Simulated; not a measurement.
## H_O in ZnO (P6_3mc), charge −1

One charge state (−1) of a hydrogen on a lattice site in ZnO (P6_3mc), run in a cell of 72 host atoms with 1 O taken out and 1 H put in.

Calculated with an electronic-structure code; plane-wave PAW DFT, r2SCAN; relaxation and single points of a defect supercell at fixed charge in a uniform background.

**1. Starting point**

The cell holds 72 atoms: 36 Zn, 35 O and 1 H. Cell: a = 9.705 Å, b = 9.705 Å, c = 10.424 Å, α = 90.0°, β = 90.0°, γ = 120.0°. It derives from ZnO (space group P6_3mc). Nearest the centre at fractional (0.556, 0.444, 0.440): H35 at 0.00 Å, Zn30 at 1.97 Å, Zn62 at 1.97 Å, Zn38 at 1.97 Å, Zn33 at 1.98 Å, O32 at 3.21 Å, O28 at 3.21 Å, O64 at 3.21 Å. The cell carries charge −1.

The host's dielectric constants go in as inputs: (5.30, 5.30, 5.34) for the electrons alone, (10.07, 10.07, 10.93) with the ions, from a response run on this crystal (DFPT, PBEsol) at that run's own cell.

The cell's shortest repeat is 9.7 Å.

**2. Geometry, r2SCAN**

Each atom starts 0.05 Å or so off its site in a random direction: a symmetric start keeps its symmetry, and would miss off-centre moves and Jahn–Teller distortions. Forces are taken at one point at (¼, ¼, ¼). The cell holds 1 electron more than the neutral one, with a uniform background that keeps it neutral on the whole.

The input, qm1.relax/input.yaml:

```yaml
crystal:
  lattice:
    - [9.70468648, 0.0, 0.0]
    - [-4.85234324, 8.40450503, 0.0]
    - [0.0, 0.0, 10.424417]
  atoms:
    - { symbol: Zn, position: [0.22222222, 0.11111111, 0.25020876] }
    - { symbol: Zn, position: [0.11111111, 0.22222222, 0.00020876] }
    - { symbol: O, position: [0.22222222, 0.11111111, 0.43994624] }
    - { symbol: O, position: [0.11111111, 0.22222222, 0.18994624] }
    - { symbol: Zn, position: [0.22222222, 0.11111111, 0.75020876] }
    - { symbol: Zn, position: [0.11111111, 0.22222222, 0.50020876] }
    - { symbol: O, position: [0.22222222, 0.11111111, 0.93994624] }
    - { symbol: O, position: [0.11111111, 0.22222222, 0.68994624] }
    - { symbol: Zn, position: [0.22222222, 0.44444444, 0.25020876] }
    - { symbol: Zn, position: [0.11111111, 0.55555556, 0.00020876] }
    - { symbol: O, position: [0.22222222, 0.44444444, 0.43994624] }
    - { symbol: O, position: [0.11111111, 0.55555556, 0.18994624] }
    - { symbol: Zn, position: [0.22222222, 0.44444444, 0.75020876] }
    - { symbol: Zn, position: [0.11111111, 0.55555556, 0.50020876] }
    - { symbol: O, position: [0.22222222, 0.44444444, 0.93994624] }
    - { symbol: O, position: [0.11111111, 0.55555556, 0.68994624] }
    - { symbol: Zn, position: [0.22222222, 0.77777778, 0.25020876] }
    - { symbol: Zn, position: [0.11111111, 0.88888889, 0.00020876] }
    - { symbol: O, position: [0.22222222, 0.77777778, 0.43994624] }
    - { symbol: O, position: [0.11111111, 0.88888889, 0.18994624] }
    - { symbol: Zn, position: [0.22222222, 0.77777778, 0.75020876] }
    - { symbol: Zn, position: [0.11111111, 0.88888889, 0.50020876] }
    - { symbol: O, position: [0.22222222, 0.77777778, 0.93994624] }
    - { symbol: O, position: [0.11111111, 0.88888889, 0.68994624] }
    - { symbol: Zn, position: [0.55555556, 0.11111111, 0.25020876] }
    - { symbol: Zn, position: [0.44444444, 0.22222222, 0.00020876] }
    - { symbol: O, position: [0.55555556, 0.11111111, 0.43994624] }
    - { symbol: O, position: [0.44444444, 0.22222222, 0.18994624] }
    - { symbol: Zn, position: [0.55555556, 0.11111111, 0.75020876] }
    - { symbol: Zn, position: [0.44444444, 0.22222222, 0.50020876] }
    - { symbol: O, position: [0.55555556, 0.11111111, 0.93994624] }
    - { symbol: O, position: [0.44444444, 0.22222222, 0.68994624] }
    - { symbol: Zn, position: [0.55555556, 0.44444444, 0.25020876] }
    - { symbol: Zn, position: [0.44444444, 0.55555556, 0.00020876] }
    - { symbol: H, position: [0.55555556, 0.44444444, 0.43994624] }
    - { symbol: O, position: [0.44444444, 0.55555556, 0.18994624] }
    - { symbol: Zn, position: [0.55555556, 0.44444444, 0.75020876] }
    - { symbol: Zn, position: [0.44444444, 0.55555556, 0.50020876] }
    - { symbol: O, position: [0.55555556, 0.44444444, 0.93994624] }
    - { symbol: O, position: [0.44444444, 0.55555556, 0.68994624] }
    - { symbol: Zn, position: [0.55555556, 0.77777778, 0.25020876] }
    - { symbol: Zn, position: [0.44444444, 0.88888889, 0.00020876] }
    - { symbol: O, position: [0.55555556, 0.77777778, 0.43994624] }
    - { symbol: O, position: [0.44444444, 0.88888889, 0.18994624] }
    - { symbol: Zn, position: [0.55555556, 0.77777778, 0.75020876] }
    - { symbol: Zn, position: [0.44444444, 0.88888889, 0.50020876] }
    - { symbol: O, position: [0.55555556, 0.77777778, 0.93994624] }
    - { symbol: O, position: [0.44444444, 0.88888889, 0.68994624] }
    - { symbol: Zn, position: [0.88888889, 0.11111111, 0.25020876] }
    - { symbol: Zn, position: [0.77777778, 0.22222222, 0.00020876] }
    - { symbol: O, position: [0.88888889, 0.11111111, 0.43994624] }
    - { symbol: O, position: [0.77777778, 0.22222222, 0.18994624] }
    - { symbol: Zn, position: [0.88888889, 0.11111111, 0.75020876] }
    - { symbol: Zn, position: [0.77777778, 0.22222222, 0.50020876] }
    - { symbol: O, position: [0.88888889, 0.11111111, 0.93994624] }
    - { symbol: O, position: [0.77777778, 0.22222222, 0.68994624] }
    - { symbol: Zn, position: [0.88888889, 0.44444444, 0.25020876] }
    - { symbol: Zn, position: [0.77777778, 0.55555556, 0.00020876] }
    - { symbol: O, position: [0.88888889, 0.44444444, 0.43994624] }
    - { symbol: O, position: [0.77777778, 0.55555556, 0.18994624] }
    - { symbol: Zn, position: [0.88888889, 0.44444444, 0.75020876] }
    - { symbol: Zn, position: [0.77777778, 0.55555556, 0.50020876] }
    - { symbol: O, position: [0.88888889, 0.44444444, 0.93994624] }
    - { symbol: O, position: [0.77777778, 0.55555556, 0.68994624] }
    - { symbol: Zn, position: [0.88888889, 0.77777778, 0.25020876] }
    - { symbol: Zn, position: [0.77777778, 0.88888889, 0.00020876] }
    - { symbol: O, position: [0.88888889, 0.77777778, 0.43994624] }
    - { symbol: O, position: [0.77777778, 0.88888889, 0.18994624] }
    - { symbol: Zn, position: [0.88888889, 0.77777778, 0.75020876] }
    - { symbol: Zn, position: [0.77777778, 0.88888889, 0.50020876] }
    - { symbol: O, position: [0.88888889, 0.77777778, 0.93994624] }
    - { symbol: O, position: [0.77777778, 0.88888889, 0.68994624] }
  host:
    repeats: [3, 3, 2]
    atoms:
      - { symbol: Zn, position: [0.66666667, 0.33333333, 0.50041752] }
      - { symbol: Zn, position: [0.33333333, 0.66666667, 0.00041752] }
      - { symbol: O, position: [0.66666667, 0.33333333, 0.87989248] }
      - { symbol: O, position: [0.33333333, 0.66666667, 0.37989248] }
total_charge: -1
basis:
  ecutwfc: 500
  xc_grid: 2
hamiltonian:
  xc: r2scan
  pseudopotentials: { kind: paw, paw: { folder: soft_1 } }
kpoints:
  mp_grid: { grid: [1, 1, 1], shift: [0.25, 0.25, 0.25] }
scf:
  occupations: { method: fixed }
  max_iter: 60
output:
  forces: true
  charged_corrections:
    epsilon: [5.3, 5.3, 5.34]
    static_epsilon: [10.07, 10.07, 10.93]
    defect_position: [0.555556, 0.444444, 0.439946]
relax:
  f_tol: 0.02
  max_steps: 80
  random_displacement: { amplitude: 0.05, seed: 538 }
checkpoint:
  write: "../qm1.relax.run"
  compress: false
  write_wavefunctions: true
  write_every: 100000
```

Started as:

```bash
$ dft run input.yaml --threads 4 --pin off --max-ram 15073MiB --backend cpu --events-out ev --progress --plain --runs-dir out
```

Numbers of over 12 decimals in the logs are rounded to 6 here.

Output:

```text
[... repeated set-up lines and file paths are left out, and long positions are rounded to six places ...]
Engine: dft, aarch64-unknown-linux-gnu
Pseudopotentials: kind: paw
Pseudopotential: Zn, paw, valence charge 12, recommended cutoff 500 eV (meta_gga), soft_1/Zn.paw
Pseudopotential: O, paw, valence charge 6, recommended cutoff 500 eV (meta_gga), soft_1/O.paw
Pseudopotential: H, paw, valence charge 1, recommended cutoff 500 eV (meta_gga), soft_1/H.paw
Functional definition: r2SCAN
  parameter k0 = 0.174
  parameter k1 = 0.065
  parameter a1 = 4.9479
  exchange = r2scan_x(k0 = k0, k1 = k1, a1 = a1)
  correlation = r2scan_c
Crystal: 72 atoms, lattice volume = 850.248 Å³
Basis set: ecut = 500 eV, 21561 PW (Γ), exchange–correlation on 144×144×160 points (8 copies of the dense FFT grid, shifted against one another)
Bands: 394, of which v1, the nominal top of the filled ones, is band 322 counted from 1 (321 counted from 0)
Symmetry: 1 space group operations
k-points: 1
Non-local potential: Zn, projectors of the file, l = 0: 2, l = 1: 2, l = 2: 3, l = 3: 1
Non-local potential: O, projectors of the file, l = 0: 2, l = 1: 2, l = 2: 1
Non-local potential: H, projectors of the file, l = 0: 2, l = 1: 1
PAW form: soft (Blöchl's): semilocal exchange-correlation on the pseudo side does not see the compensation charge
PAW frozen core: Zn, regenerated for the run's functional (the file was generated under x = pbe(κ = 0.804, μ = 0.219515), c = pbe(β = 0.066725))
PAW frozen core: O, regenerated for the run's functional (the file was generated under x = pbe(κ = 0.804, μ = 0.219515), c = pbe(β = 0.066725))
PAW one-centre angular grid: Zn, 590 points (default); XC on 160 Gauss nodes
PAW one-centre angular grid: O, 302 points (default); XC on 160 Gauss nodes
PAW one-centre angular grid: H, 302 points (default); XC on 160 Gauss nodes
Initial density: superposition of atomic densities (chi_scale 0.1, normalization cell, long waves kept (reshape's long-wave potential 0.43 eV rms))
Initial wavefunctions: pseudopotential atomic-orbital guess
Functional: x = r2scan, c = r2scan; τ floored in thin density (d = 2e-4 eV/Å³)
SCF iter   1: F=—  HF=-139667.189473 eV  |F-HF|=—  |Δ(HF+E_count)|=         —  Δρ=1.16e-1  dr2=6.30e1  dr2_τ=1.35e0  ethr=3.10e-3  ⟨swp⟩=5.0  Hψ=1440  notcnv=0  defer=70
preconditioner: auto → Resta (q_TF=auto, 2.605 Å⁻¹)  ε∞=5.9  [insulator: Δε(μ)=0.392 eV  Ē_g=14.645 eV  n_scr=242 (ndim 8)  ℏωp=32.3 eV  f_vac=0.000  ε∞_Penn≈5.9]
SCF iter   2: F=—  HF=-139652.993392 eV  |F-HF|=—  |Δ(HF+E_count)|=    1.42e1  Δρ=2.84e-2  dr2=6.16e0  dr2_τ=2.98e-1  ethr=3.10e-3  ⟨swp⟩=3.0  Hψ=724  notcnv=0  defer=70
SCF iter   3: F=—  HF=-139652.372606 eV  |F-HF|=—  |Δ(HF+E_count)|=   6.21e-1  Δρ=2.05e-2  dr2=2.86e0  dr2_τ=6.42e-2  ethr=9.56e-4  ⟨swp⟩=2.0  Hψ=616  notcnv=0  defer=70
SCF iter   4: F=—  HF=-139652.368459 eV  |F-HF|=—  |Δ(HF+E_count)|=   4.15e-3  Δρ=7.69e-3  dr2=2.31e-1  dr2_τ=1.17e-2  ethr=4.43e-4  ⟨swp⟩=2.0  Hψ=719  notcnv=0  defer=70
SCF iter   5: F=—  HF=-139652.545685 eV  |F-HF|=—  |Δ(HF+E_count)|=   1.77e-1  Δρ=3.99e-3  dr2=1.23e-1  dr2_τ=8.92e-3  ethr=3.58e-5  ⟨swp⟩=3.0  Hψ=647  notcnv=0  defer=70
SCF iter   6: F=—  HF=-139652.509231 eV  |F-HF|=—  |Δ(HF+E_count)|=   3.65e-2  Δρ=1.20e-3  dr2=7.09e-3  dr2_τ=1.03e-4  ethr=1.91e-5  ⟨swp⟩=2.0  Hψ=647  notcnv=0  defer=70
SCF iter   7: F=—  HF=-139652.512370 eV  |F-HF|=—  |Δ(HF+E_count)|=   3.14e-3  Δρ=5.70e-4  dr2=1.39e-3  dr2_τ=6.64e-5  ethr=1.10e-6  ⟨swp⟩=2.0  Hψ=683  notcnv=0  defer=70
SCF iter   8: F=—  HF=-139652.512674 eV  |F-HF|=—  |Δ(HF+E_count)|=   3.04e-4  Δρ=1.80e-4  dr2=2.13e-4  dr2_τ=8.51e-6  ethr=2.15e-7  ⟨swp⟩=2.0  Hψ=616  notcnv=0  defer=70
SCF iter   9: F=—  HF=-139652.512768 eV  |F-HF|=—  |Δ(HF+E_count)|=   9.44e-5  Δρ=5.18e-5  dr2=2.00e-5  dr2_τ=1.15e-6  ethr=3.31e-8  ⟨swp⟩=2.0  Hψ=614  notcnv=0  defer=70
SCF iter  10: F=—  HF=-139652.512773 eV  |F-HF|=—  |Δ(HF+E_count)|=   4.43e-6  Δρ=4.14e-5  dr2=1.07e-5  dr2_τ=1.15e-6  ethr=1.55e-9  ⟨swp⟩=4.0  Hψ=1329  notcnv=0
SCF iter  11: F=-139652.512770 eV  HF=-139652.512771 eV  |F-HF|=6.97e-7  |Δ(HF+E_count)|=   1.95e-6  Δρ=1.36e-5  dr2=8.15e-7  dr2_τ=4.77e-8  ethr=1.55e-9  ⟨swp⟩=4.0  Hψ=1063  notcnv=0
SCF 1 converged in 11 iterations: F = -139652.512770 eV  dr2 = 8.15e-7
  greatest PAW one-centre occupation: 0.988 electrons in one spin orbital (limit 2), on the Zn atom at site 29 (counted from 0), in its partial waves of l = 2
relax step   1: F+E_penalty+E_count = -139652.51277015 eV  Δ(F+E_penalty+E_count) = +0.000e0 eV  max|allowed force component| = 1.395e0 eV/Å  Δτ_max = 0.0000 Å  (11 SCF iters, dr2 threshold 1.00e-5 eV, accepted)
[... the SCF cycles and remarks between the steps are left out from here to the last step ...]
relax step   2: F+E_penalty+E_count = -139653.16436362 eV  Δ(F+E_penalty+E_count) = -6.516e-1 eV  max|allowed force component| = 9.373e-1 eV/Å  Δτ_max = 0.0477 Å  (6 SCF iters, dr2 threshold 1.00e-4 eV, accepted)
relax step   3: F+E_penalty+E_count = -139653.64374289 eV  Δ(F+E_penalty+E_count) = -4.794e-1 eV  max|allowed force component| = 1.055e-1 eV/Å  Δτ_max = 0.0590 Å  (6 SCF iters, dr2 threshold 5.49e-5 eV, accepted)
relax step   4: F+E_penalty+E_count = -139653.65159587 eV  Δ(F+E_penalty+E_count) = -7.853e-3 eV  max|allowed force component| = 2.261e-2 eV/Å  Δτ_max = 0.0117 Å  (7 SCF iters, dr2 threshold 6.96e-7 eV, accepted)
SCF iter   1: F=—  HF=-139653.650571 eV  |F-HF|=—  |Δ(HF+E_count)|=         —  Δρ=5.26e-4  dr2=1.15e-3  dr2_τ=7.70e-3  ethr=2.19e-6  ⟨swp⟩=5.0  Hψ=893  notcnv=0  defer=70
SCF iter   2: F=—  HF=-139653.651824 eV  |F-HF|=—  |Δ(HF+E_count)|=   1.25e-3  Δρ=2.76e-4  dr2=2.60e-4  dr2_τ=8.82e-6  ethr=1.79e-7  ⟨swp⟩=2.0  Hψ=754  notcnv=0  defer=70
SCF iter   3: F=—  HF=-139653.651834 eV  |F-HF|=—  |Δ(HF+E_count)|=   1.01e-5  Δρ=5.86e-5  dr2=1.73e-5  dr2_τ=1.96e-6  ethr=4.04e-8  ⟨swp⟩=2.0  Hψ=614  notcnv=0  defer=68
SCF iter   4: F=—  HF=-139653.652515 eV  |F-HF|=—  |Δ(HF+E_count)|=   6.81e-4  Δρ=2.46e-5  dr2=3.41e-6  dr2_τ=3.24e-7  ethr=2.69e-9  ⟨swp⟩=2.0  Hψ=649  notcnv=0  defer=67
SCF iter   5: F=—  HF=-139653.652515 eV  |F-HF|=—  |Δ(HF+E_count)|=   5.59e-7  Δρ=8.90e-6  dr2=5.87e-7  dr2_τ=1.66e-8  ethr=5.29e-10  ⟨swp⟩=2.0  Hψ=638  notcnv=0  defer=67
SCF iter   6: F=—  HF=-139653.652515 eV  |F-HF|=—  |Δ(HF+E_count)|=   2.19e-7  Δρ=6.00e-6  dr2=2.16e-7  dr2_τ=1.84e-8  ethr=9.12e-11  ⟨swp⟩=2.0  Hψ=649  notcnv=0  defer=67
SCF iter   7: F=-139653.652515 eV  HF=-139653.652515 eV  |F-HF|=2.76e-9  |Δ(HF+E_count)|=   5.85e-8  Δρ=1.18e-6  dr2=7.14e-9  dr2_τ=2.88e-10  ethr=1.55e-11  ⟨swp⟩=4.0  Hψ=1329  notcnv=0
SCF 5 converged in 7 iterations: F = -139653.652515 eV  dr2 = 7.14e-9
relax step   5: F+E_penalty+E_count = -139653.65251476 eV  Δ(F+E_penalty+E_count) = -9.189e-4 eV  max|allowed force component| = 1.224e-2 eV/Å  Δτ_max = 0.0051 Å  (7 SCF iters, accepted)
NSCF: frozen V_eff on 1 k-points
the band table was solved once a step of the walk had ended and its energy, with any forces and stress, was formed, with the checks that follow a solve (1547 applications of the Hamiltonian). They found nothing against the state; [...]
iter 1 solved again at ethr=1.11e-12 eV; its pass at ethr=3.10e-3 eV (dr2=7.15e-9 eV) is discarded
SCF iter   1: F=—  HF=-139653.652515 eV  |F-HF|=—  |Δ(HF+E_count)|=         —  Δρ=1.18e-6  dr2=7.14e-9  dr2_τ=2.88e-10  ethr=1.11e-12  ⟨swp⟩=2.0  Hψ=1419  notcnv=0
SCF iter   2: F=-139653.652515 eV  HF=-139653.652515 eV  |F-HF|=9.31e-10  |Δ(HF+E_count)|=   2.56e-9  Δρ=6.73e-7  dr2=2.98e-9  dr2_τ=9.08e-11  ethr=1.11e-12  ⟨swp⟩=2.0  Hψ=720  notcnv=0
SCF 6 converged in 2 iterations: F = -139653.652515 eV  dr2 = 2.98e-9
NSCF: frozen V_eff on 1 k-points
the band table was solved once a step of the walk had ended and its energy, with any forces and stress, was formed, with the checks that follow a solve (1114 applications of the Hamiltonian). They found nothing against the state; [...]
SCF converged after 2 iterations
Free energy (F): -139653.652515 eV
Harris-Foulkes:  -139653.652515 eV  (|F-HF|=9.31e-10)
Internal energy: -139653.652515 eV  (E = F + TS)
E sigma→0 (E₀):  -139653.652515 eV
Fermi energy:    9.370958 eV
--- Per-component energies (eV) ---
  E_band       = 820.507248
  E_kinetic    = 11199.857339
  E_local      = -80095.793862  (includes V_loc(G=0)·N_el)
  E_nonlocal   = 31756.703947
  E_hartree    = 30234.015852
  E_xc         = -4993.547804
  E_vxc        = -5411.675878  (∫ρ·V_xc dr)
  E_paw        = -74837.488875  (= ΣΔE_a)
  E_vpaw       = -17414.683491  (= ΣTr[D̂ρ^β])
  E_aug_tail   = 0.011531  (compensation charges beyond the density's cutoff)
  E_vtau       = 318.056468  (kinetic-family band-sum trace: ∫τ·v_τ [+ j·A + Jᵃ·Aᵃ] dr)
  E_ewald      = -52909.718495
  E_core_change = -7.692147  (= ΣΔE_core)
  E_smearing   = -0.000000  (= −TS)
  E_closure    = 0.000000  (closes the sum)
  E_deformation_potential = -14.049219  (in the stress; not in F)
  Σ components = -139653.652515   (vs F -139653.652515, Δ=0.00e0)
--- Forces (eV/Å), atoms counted from 1 ---
  atom   1  Zn    -0.00105736     0.00046904    -0.00218764
  atom   2  Zn     0.00092995    -0.00080780    -0.00175706
  [... 25 atoms left out ...]
  atom  28  O     -0.00400408     0.00257357     0.00094608
  [... 1 atom left out ...]
  atom  30  Zn     0.00182753    -0.00126767     0.00086125
  [... 1 atom left out ...]
  atom  32  O     -0.00009075     0.00168610     0.00284387
  atom  33  Zn     0.00252427     0.00159876     0.00132100
  [... 1 atom left out ...]
  atom  35  H      0.00917308     0.00393874    -0.00176596
  [... 2 atoms left out ...]
  atom  38  Zn    -0.01043011     0.00159381     0.00479989
  [... 1 atom left out ...]
  atom  40  O      0.00158478     0.00338126    -0.00542456
  [... 19 atoms left out ...]
  atom  60  O     -0.00414645    -0.00096282    -0.00032400
  [... 1 atom left out ...]
  atom  62  Zn    -0.00974148    -0.01220832    -0.00717987
  [... 1 atom left out ...]
  atom  64  O     -0.00303419     0.00386110     0.00438885
  [... 8 atoms left out ...]
  max |Σ_I F_I| component: 1.29e-2 eV/Å
--- Charged-cell corrections in eV (Makov–Payne, q = -1.000 e, ε = [10.070, 10.070, 10.930]) ---
  F (periodic)     = -139653.652515  (uncorrected; the corrections below are reported, never added to it)
  E_corr1          = +0.209311  (monopole, q²α_M/2ε̄L, of the cell on which ε is isotropic)
  F Makov-Payne    = -139653.443203  (F + E_corr1; no measured alignment; for a localised charge, not one spread in a band: unchecked)
  no potential alignment in this run, which stands beside a crystal: run the host's input off dft write-host-input, and read the two finished runs by dft place-levels (neither reads a slab, a wire or a sheet, whose cell leaves a vacuum)
--- Band table (eV) ---
  k-point 0: bands = ["-12.1490", "-12.0274", "-12.0244", "-11.9815", [... 386 left out ...] "17.5593", "17.6989", "17.7265", "17.7418"]
--- Relaxed structure (5 steps of the walk, 5 accepted, 0 SCFs on fresh bases) ---
  F+E_penalty+E_count = -139653.65251476 eV   max|allowed force component| = 1.224e-2 eV/Å
  atoms:
    - { symbol: Zn, position: [0.219310, 0.108284, 0.249657] }
    - { symbol: Zn, position: [0.111312, 0.220899, -0.000725] }
    [... 25 atoms left out ...]
    - { symbol: O, position: [0.444577, 0.221370, 0.193206] }
    [... 1 atom left out ...]
    - { symbol: Zn, position: [0.442289, 0.219397, 0.498274] }
    [... 1 atom left out ...]
    - { symbol: O, position: [0.446515, 0.224950, 0.685666] }
    - { symbol: Zn, position: [0.552532, 0.440713, 0.248333] }
    [... 1 atom left out ...]
    - { symbol: H, position: [0.554866, 0.442113, 0.440448] }
    [... 2 atoms left out ...]
    - { symbol: Zn, position: [0.443161, 0.559596, 0.502819] }
    [... 1 atom left out ...]
    - { symbol: O, position: [0.445708, 0.553461, 0.688873] }
    [... 19 atoms left out ...]
    - { symbol: O, position: [0.773147, 0.552827, 0.194317] }
    [... 1 atom left out ...]
    - { symbol: Zn, position: [0.781711, 0.559620, 0.502725] }
    [... 1 atom left out ...]
    - { symbol: O, position: [0.775369, 0.553251, 0.689472] }
    [... 8 atoms left out ...]
```

Wall time 2.6 min (4 threads of Arm Neoverse V2, shared host); peak memory 2.8 GiB.

The steps of the relaxation:

| step | energy less that of the first step (eV) | largest force component (eV/Å) |
| --- | --- | --- |
| 1 | 0.0000 | 1.3946 |
| 2 | -0.6516 | 0.9373 |
| 3 | -1.1310 | 0.1055 |
| 4 | -1.1388 | 0.0226 |
| 5 | -1.1397 | 0.0122 |

The atoms that moved most (Å, from the sites as typed, ahead of the random displacement, the mean shift of all atoms taken out):

| atom | dx | dy | dz | length |
| --- | --- | --- | --- | --- |
| O60 | -0.036 | -0.018 | 0.043 | 0.059 |
| Zn38 | -0.036 | 0.039 | 0.025 | 0.059 |
| O32 | 0.003 | 0.028 | -0.047 | 0.055 |
| Zn37 | 0.003 | -0.003 | 0.049 | 0.049 |
| O36 | 0.012 | -0.008 | 0.046 | 0.048 |
| Zn62 | 0.014 | 0.039 | 0.024 | 0.048 |
| O39 | 0.001 | -0.012 | 0.036 | 0.038 |
| Zn33 | -0.015 | -0.026 | -0.022 | 0.038 |

The largest force component ends at 0.0122 eV/Å, within the tolerance of 0.02 eV/Å. The energy fell by 1.14 eV, counted from the randomly displaced start.

Neighbours of H35 at the end:

| atom | distance (Å) |
| --- | --- |
| Zn30 | 1.967 |
| Zn33 | 2.003 |
| Zn62 | 2.014 |
| Zn38 | 2.033 |
| O32 | 3.141 |
| O60 | 3.154 |
| O36 | 3.167 |
| O28 | 3.176 |
| O40 | 3.185 |
| O64 | 3.190 |
| O27 | 3.194 |
| O59 | 3.199 |
| O3 | 3.202 |
| O11 | 3.205 |
| O43 | 3.229 |
| O67 | 3.232 |

(Part 1 of 2 ends here.)

[Logs are printed without paths, hosts, clocks, repeated set-up lines and the standing remarks that a program may print on its own settings, such as how far it seeks lower states.]

[Hosts, paths, dates, database ids (printed as entryN), source tags and the programs' standing remarks are cut or masked in the printed files.]

[A defect's name tells the site on which it was built; relaxed atoms can leave that site.]

[For some hosts the program warned that the k-mesh of the response run may be too coarse for force constants and the static dielectric constant; such warnings are not shown here.]
